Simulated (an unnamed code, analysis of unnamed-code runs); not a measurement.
**V_Cl in SrClF (P4/nmm): charge-transition levels and formation energies**

Aim: at which Fermi levels does V_Cl in SrClF (P4/nmm) change its charge? The model is a cell of 24 host atoms with 1 Cl taken out.

Method: place-levels on LDA runs: charge-transition levels and formation energies with image-charge correction and potential alignment at the atomic sites, in the unnamed code.

### Step 1. Set-up

The cell holds 23 atoms: 8 Sr, 7 Cl and 8 F. Its edges and angles: a = 8.860 Å, b = 8.860 Å, c = 8.860 Å, α = 126.1°, β = 126.1°, γ = 79.8°. It derives from SrClF (space group P4/nmm). Nearest the centre at fractional (0.322, 0.572, 0.250): Sr5 at 3.00 Å, Sr1 at 3.03 Å, Sr2 at 3.03 Å, Sr3 at 3.03 Å, Sr4 at 3.03 Å, F22 at 3.15 Å, F17 at 3.15 Å, F23 at 3.15 Å.

Known beforehand: the electronic dielectric constant, (3.08, 3.08, 3.02), and the static one, (7.75, 7.75, 7.61), computed on the host (DFPT, PBEsol, on the LDA cell), and a cell off the functional's own equilibrium shifts the ionic part.

The cell's shortest repeat is 8.0 Å.

### Step 2. Charge states

A transition level is the Fermi level at which two charge states cost the same, so each charge needs its own total energy, at its own relaxed structure.

Each atom starts 0.08 Å or so off its site in a random direction: a symmetric start keeps its symmetry, and would miss off-centre moves and Jahn–Teller distortions. Forces are taken at the zone centre alone. The cell holds 1 electron fewer than the neutral one, with a uniform background that keeps it neutral on the whole.

The sampling was tested on the host first: at the k-points planned (1x1x1 Gamma-centred) its energy lies 0.025 eV an atom from the dense-mesh value, so the final energies take a denser sampling.

One of the inputs; charge, spin and start change from state to state.

Contents of qp1.relax_smeared/input.yaml:

```yaml
crystal:
  lattice:
    - [-4.01812889, 4.01812889, 6.79821378]
    - [4.01812889, -4.01812889, 6.79821378]
    - [4.01812889, 4.01812889, -6.79821378]
  atoms:
    - { symbol: Sr, position: [0.14902938, 0.39902938, 0.75] }
    - { symbol: Sr, position: [0.14902938, 0.89902938, 0.25] }
    - { symbol: Sr, position: [0.64902938, 0.39902938, 0.25] }
    - { symbol: Sr, position: [0.64902938, 0.89902938, 0.75] }
    - { symbol: Sr, position: [0.10097062, 0.35097062, 0.25] }
    - { symbol: Sr, position: [0.10097062, 0.85097062, 0.75] }
    - { symbol: Sr, position: [0.60097062, 0.35097062, 0.75] }
    - { symbol: Sr, position: [0.60097062, 0.85097062, 0.25] }
    - { symbol: Cl, position: [0.32194763, 0.07194763, 0.75] }
    - { symbol: Cl, position: [0.32194763, 0.57194763, 0.25] }
    - { symbol: Cl, position: [0.82194763, 0.07194763, 0.25] }
    - { symbol: Cl, position: [0.82194763, 0.57194763, 0.75] }
    - { symbol: Cl, position: [0.42805237, 0.17805237, 0.25] }
    - { symbol: Cl, position: [0.42805237, 0.67805237, 0.75] }
    - { symbol: Cl, position: [0.92805237, 0.17805237, 0.75] }
    - { symbol: Cl, position: [0.92805237, 0.67805237, 0.25] }
    - { symbol: F, position: [0.25, 0.25, 0.5] }
    - { symbol: F, position: [0.25, 0.75, 0.0] }
    - { symbol: F, position: [0.75, 0.25, 0.0] }
    - { symbol: F, position: [0.75, 0.75, 0.5] }
    - { symbol: F, position: [0.0, 0.0, 0.0] }
    - { symbol: F, position: [0.0, 0.5, 0.5] }
    - { symbol: F, position: [0.5, 0.0, 0.5] }
    - { symbol: F, position: [0.5, 0.5, 0.0] }
  supercell: [1, 1, 1]
  defects: [{ vacancy: 9 }]
total_charge: 1
basis:
  ecutwfc: 420
  xc_grid: 2
hamiltonian:
  xc: lda
kpoints:
  mp_grid: { grid: [1, 1, 1] }
scf:
  occupations: { method: fermi_dirac, width: 0.01 }
  max_iter: 100
output:
  forces: true
  charged_corrections: { epsilon: [3.08, 3.08, 3.02], static_epsilon: [7.75, 7.75, 7.61] }
relax:
  f_tol: 0.01
  max_steps: 80
  random_displacement: { amplitude: 0.08, seed: 7 }
checkpoint:
  write: "../qp1.relax_smeared.run"
  compress: false
  write_wavefunctions: true
  write_every: 100000
```

Command:

```sh
dft run input.yaml --threads 4 --pin off --max-ram 7536MiB --backend cpu --events-out ev --progress --plain --runs-dir out
```

The relaxed structure is kept and the sampling changed to a 2×2×2 shifted mesh.

The run of this state that the levels use, under LDA:

Contents of qp1.point/input.yaml:

```yaml
crystal:
  checkpoint: "../qp1.relax_smeared.run"
  host: checkpoint
total_charge: 1
basis:
  ecutwfc: 420
  xc_grid: 2
hamiltonian:
  xc: lda
kpoints:
  mp_grid: { grid: [2, 2, 2], shift: [0.5, 0.5, 0.5] }
scf:
  occupations: { method: fermi_dirac, width: 0.01 }
  max_iter: 100
output:
  forces: true
  eigenvalues: true
  charged_corrections:
    epsilon: [3.08, 3.08, 3.02]
    static_epsilon: [7.75, 7.75, 7.61]
    defect_position: [0.321948, 0.571948, 0.25]
  eigenstates: { localisation: true }
  populations: true
  band_densities: [{ bands: [v1, v1] }, { bands: [c1, c1] }]
  write_density: true
  write_potential: true
  volumetric_format: npy
checkpoint:
  write: "../qp1.point.run"
  compress: false
  write_wavefunctions: false
  write_every: 100000
```

Relaxations under LDA at the zone centre alone; times on 4 threads of AMD EPYC 9R14 (Zen 4), shared host:

| charge | moment (μB) | occupations | outcome | steps | largest displacement against the far atoms (Å) | time |
| --- | --- | --- | --- | --- | --- | --- |
| +1 | 0 | fermi-dirac | converged | 5 | 0.12 | 4.2 s |
| 0 | 1 | fermi-dirac | converged | 5 | 0.03 | 7.2 s |

Single points under LDA at a 2×2×2 shifted mesh; times on 4 threads of AMD EPYC 9R14 (Zen 4), shared host:

| charge | moment (μB) | occupations | outcome | time |
| --- | --- | --- | --- | --- |
| +1 | 0 | fermi-dirac | converged | 6.6 s |
| 0 | 1 | fermi-dirac | converged | 17 s |

Distances (Å) from the ideal centre to the nearest atoms after relaxation with LDA:

| charge | moment (μB) | 1. | 2. | 3. | 4. | 5. | 6. |
| --- | --- | --- | --- | --- | --- | --- | --- |
| 0 | 1 | Sr 2.99 | Sr 3.04 | Sr 3.04 | Sr 3.04 | Sr 3.05 | F 3.12 |
| +1 | 0 | F 3.04 | F 3.05 | F 3.05 | F 3.06 | Sr 3.07 | Sr 3.09 |

### Step 3. Placing the levels, LDA

A charged cell interacts with its images and the background, and its potential has another zero than the host's. place-levels removes the first by a point-charge model, screened by the static dielectric constant since the ions have relaxed around the charge, and the second by comparing potentials at atoms far from the defect.

The host is a run of the defect-free crystal in the same cutoffs, grids and k-points, so that basis and sampling errors cancel in part in the differences. Its band edges come from a run of the primitive cell that searches the zone for them. Chemical potentials are energies per atom of Cl (Cl2 molecule), run with the same functional and cutoff.

Contents of levels.point.yaml:

```yaml
host:
  run: host.point.run
  levels_from: { run: edges.point.run }
states: [qp1.point.run, q0_M1.point.run]
geometry_from:
  qp1.point.run: qp1.relax_smeared.run
  q0_M1.point.run: q0_M1.relax_smeared.run
  host.point.run: host.relax.run
chemical_potentials:
  Cl:
    energy: -1043.763907
    dataset: "<sha256 of the dataset>"
epsilon: [3.08, 3.08, 3.02]
static_epsilon: [7.75, 7.75, 7.61]
vertical:
  - { from: qp1.point.run, to: qp1.point_neutral.run }
```

Command:

```sh
dft place-levels levels.point.yaml -- --threads 4 --pin off --max-ram 7536MiB
```

Numbers of over 12 decimals in the logs are rounded to 6 here.

Log:

```text
(+1/0) 4.446 eV above the valence edge, 1.078 eV under the conduction edge
formation energy of charge +1: +0.548 eV with the Fermi level at the valence edge
formation energy of charge 0: +4.994 eV with the Fermi level at the valence edge
vertical +1 to 0: no energy, since no alignment is typed
  the change from vertical[0].from (qp1.point.run) to vertical[0].to (qp1.point_neutral.run): by its potential at epsilon [3.08, 3.08, 3.02] it stands at 0.329 0.581 0.249, with an rms radius of about 1.2 Å (0.7 0.7 0.5 Å across the planes of the cell's [...]
  edges by lda of host.levels_from (edges.point.run), its mesh sampled to repeats of 27.19 Å (the valence edge +0.035 eV and the conduction edge -0.237 eV from those of the host's own run), gap 5.524 eV; the host is sampled to repeats of 16.07 Å
  the defect's cells are sampled to repeats of 16.07 Å, like sampling
  charge +1: -41276.1037 eV with its correction of -0.167 eV, at epsilon [7.75, 7.75, 7.61], aligned at sites: -0.5216 eV, mean over 9 atomic sites at or beyond 4.02 Å from the host's site at [0.3215, 0.5715, 0.2500] by the defect at [0.3219, 0.5719, 0.2500], [...]
  charge 0: +0.000 eV for its dipole among its images, +0.000 omitted
  of states[0] (qp1.point.run): its alignment with the host at atomic sites is doubtful: the cell is too small to show whether the defect's potential has decayed: take a larger one
  of states[1] (q0_M1.point.run): its alignment with the host at atomic sites is doubtful: the cell is too small to show whether the defect's potential has decayed: take a larger one
```

The job ended after 0.16 s (4 threads of AMD EPYC 9R14 (Zen 4), shared host).

Levels between the charges placed, in eV above the valence top:

|  | gap (eV) | (+1/0) |
| --- | --- | --- |
| LDA | 5.52 | 4.45 |

Corrections by state:

| charge | moment (μB) | image terms and alignment (eV) | band filling (eV) | ε used | over the lowest of its charge, as the program ranks them, band filling apart (eV) |
| --- | --- | --- | --- | --- | --- |
| +1 | 0.0 | -0.167 | - | principal values (7.61, 7.75, 7.75) | 0.000 |
| 0 | 1.0 | 0.000 | - | - | 0.000 |

The charged structures listed were also run neutral, and place-levels reads from each pair, by the potential or the spins, how wide the charge is by which they differ; that can be the carrier of either run.

| charge | rms radius (Å) | spread where it is widest against the cell (Å) | wide from (Å) | reading |
| --- | --- | --- | --- | --- |
| +1 | 1.2 | 0.73 | 1.20 | narrow |

The neutral runs of these pairs need not share the spin of the lowest neutral state, and very wide values only mean spread over the cell.

From the program's caveats on the states, each cut to its opening words:

- charge +1, 0 (1 μB): its alignment with the host at atomic sites is doubtful: the cell is too small to show whether the defect's potential has decayed: take a larger one

Chemical potentials of the elements' reference phases, run alike. Formation energies (elemental references), with the Fermi level at the valence top and at the conduction bottom (gap 5.52 eV):

| charge | at valence top (eV) | at conduction bottom (eV) | correction included (eV) |
| --- | --- | --- | --- |
| +1 | 0.55 | 6.07 | -0.17 |
| 0 | 4.99 | 4.99 | 0.00 |

```
Fermi level (eV)  lowest formation energy (eV)
            0.00                          0.55
            0.50                          1.05
            1.00                          1.55
            1.51                          2.05
            2.01                          2.55
            2.51                          3.06
            3.01                          3.56
            3.52                          4.06
            4.02                          4.57
            4.52                          4.99
            5.02                          4.99
            5.52                          4.99
```

### Step 4. Effect of the sampling

The relaxations' own energies give the levels at their sampling, for comparison.

Contents of levels.relax_mesh.yaml:

```yaml
host:
  run: host.relax.run
  levels_from: { run: edges.relax.run }
states: [qp1.relax_smeared.run, q0_M1.relax_smeared.run]
chemical_potentials:
  Cl:
    energy: -1043.763907
    dataset: "<sha256 of the dataset>"
```

Command:

```sh
dft place-levels levels.relax_mesh.yaml -- --threads 4 --pin off --max-ram 7536MiB
```

Log:

```text
(+1/0) 4.160 eV above the valence edge, 1.363 eV under the conduction edge
formation energy of charge +1: +0.422 eV with the Fermi level at the valence edge
formation energy of charge 0: +4.582 eV with the Fermi level at the valence edge
  edges by lda of host.levels_from (edges.relax.run), its mesh sampled to repeats of 27.19 Å (the valence edge -0.035 eV and the conduction edge -0.004 eV from those of the host's own run), gap 5.524 eV; the host is sampled to repeats of 8.04 Å
[... the lines on each state left out ...]
```

Run time: 0.09 s. Hardware: 4 threads.

Levels between neighbouring charges, in eV above the valence top:

|  | gap (eV) | (+1/0) |
| --- | --- | --- |
| the zone centre alone | 5.52 | 4.16 |
| a 2×2×2 shifted mesh | 5.52 | 4.45 |

Going from the zone centre alone to a 2×2×2 shifted mesh moves the levels that carry no band-filling term by up to 0.29 eV and formation energies against the elements by up to 0.41 eV.

### Step 5. Results

```
gap of the host                                                             : 5.52 eV (LDA)
level (plus 1/0)                                                            : 4.45 eV above the valence top
lowest of the charges placed, just above the valence top (0.02 eV)          : +1
lowest of the charges placed, just below the conduction bottom (0.02 eV)    : 0
lowest formation energy at mid-gap of the charges run, elemental references : 3.31 eV
```

In words: Of the charges placed (0 and +1), the lowest changes at 4.45 eV (+1/0) above the valence top, in a gap of 5.52 eV. Charges above +1 and below 0 were not placed, so these runs say nothing of levels that involve them. States placed: +1 at 0 μB; 0 at 1 μB. Other spin states or structures, where not listed, weren't placed. Going from the zone centre alone to a 2×2×2 shifted mesh moves the levels that carry no band-filling term by up to 0.29 eV and formation energies against the elements by up to 0.41 eV. The program doubts the alignment of potentials for at least one state, a sign that the cell is small. Limits: the images are only 8.0 Å apart; LDA makes the gap too small and tends to spread out bound carriers; where a gas molecule sets a chemical potential or the host's formation energy, its binding is uncorrected.

[Logs are printed without paths, hosts, clocks, repeated set-up lines and the standing remarks that a program may print on its own settings, such as how far it seeks lower states.]

[Hosts, paths, dates, database ids (printed as entryN), source tags and the programs' standing remarks are cut or masked in the printed files.]

[Where a table of states has a column of steps, it counts the stored structures, which are thinned; the runs took as many ionic steps or more.]

[A defect's name tells the site on which it was built; relaxed atoms can leave that site.]

[For some hosts the program warned that the k-mesh of the response run may be too coarse for force constants and the static dielectric constant; such warnings are not shown here.]
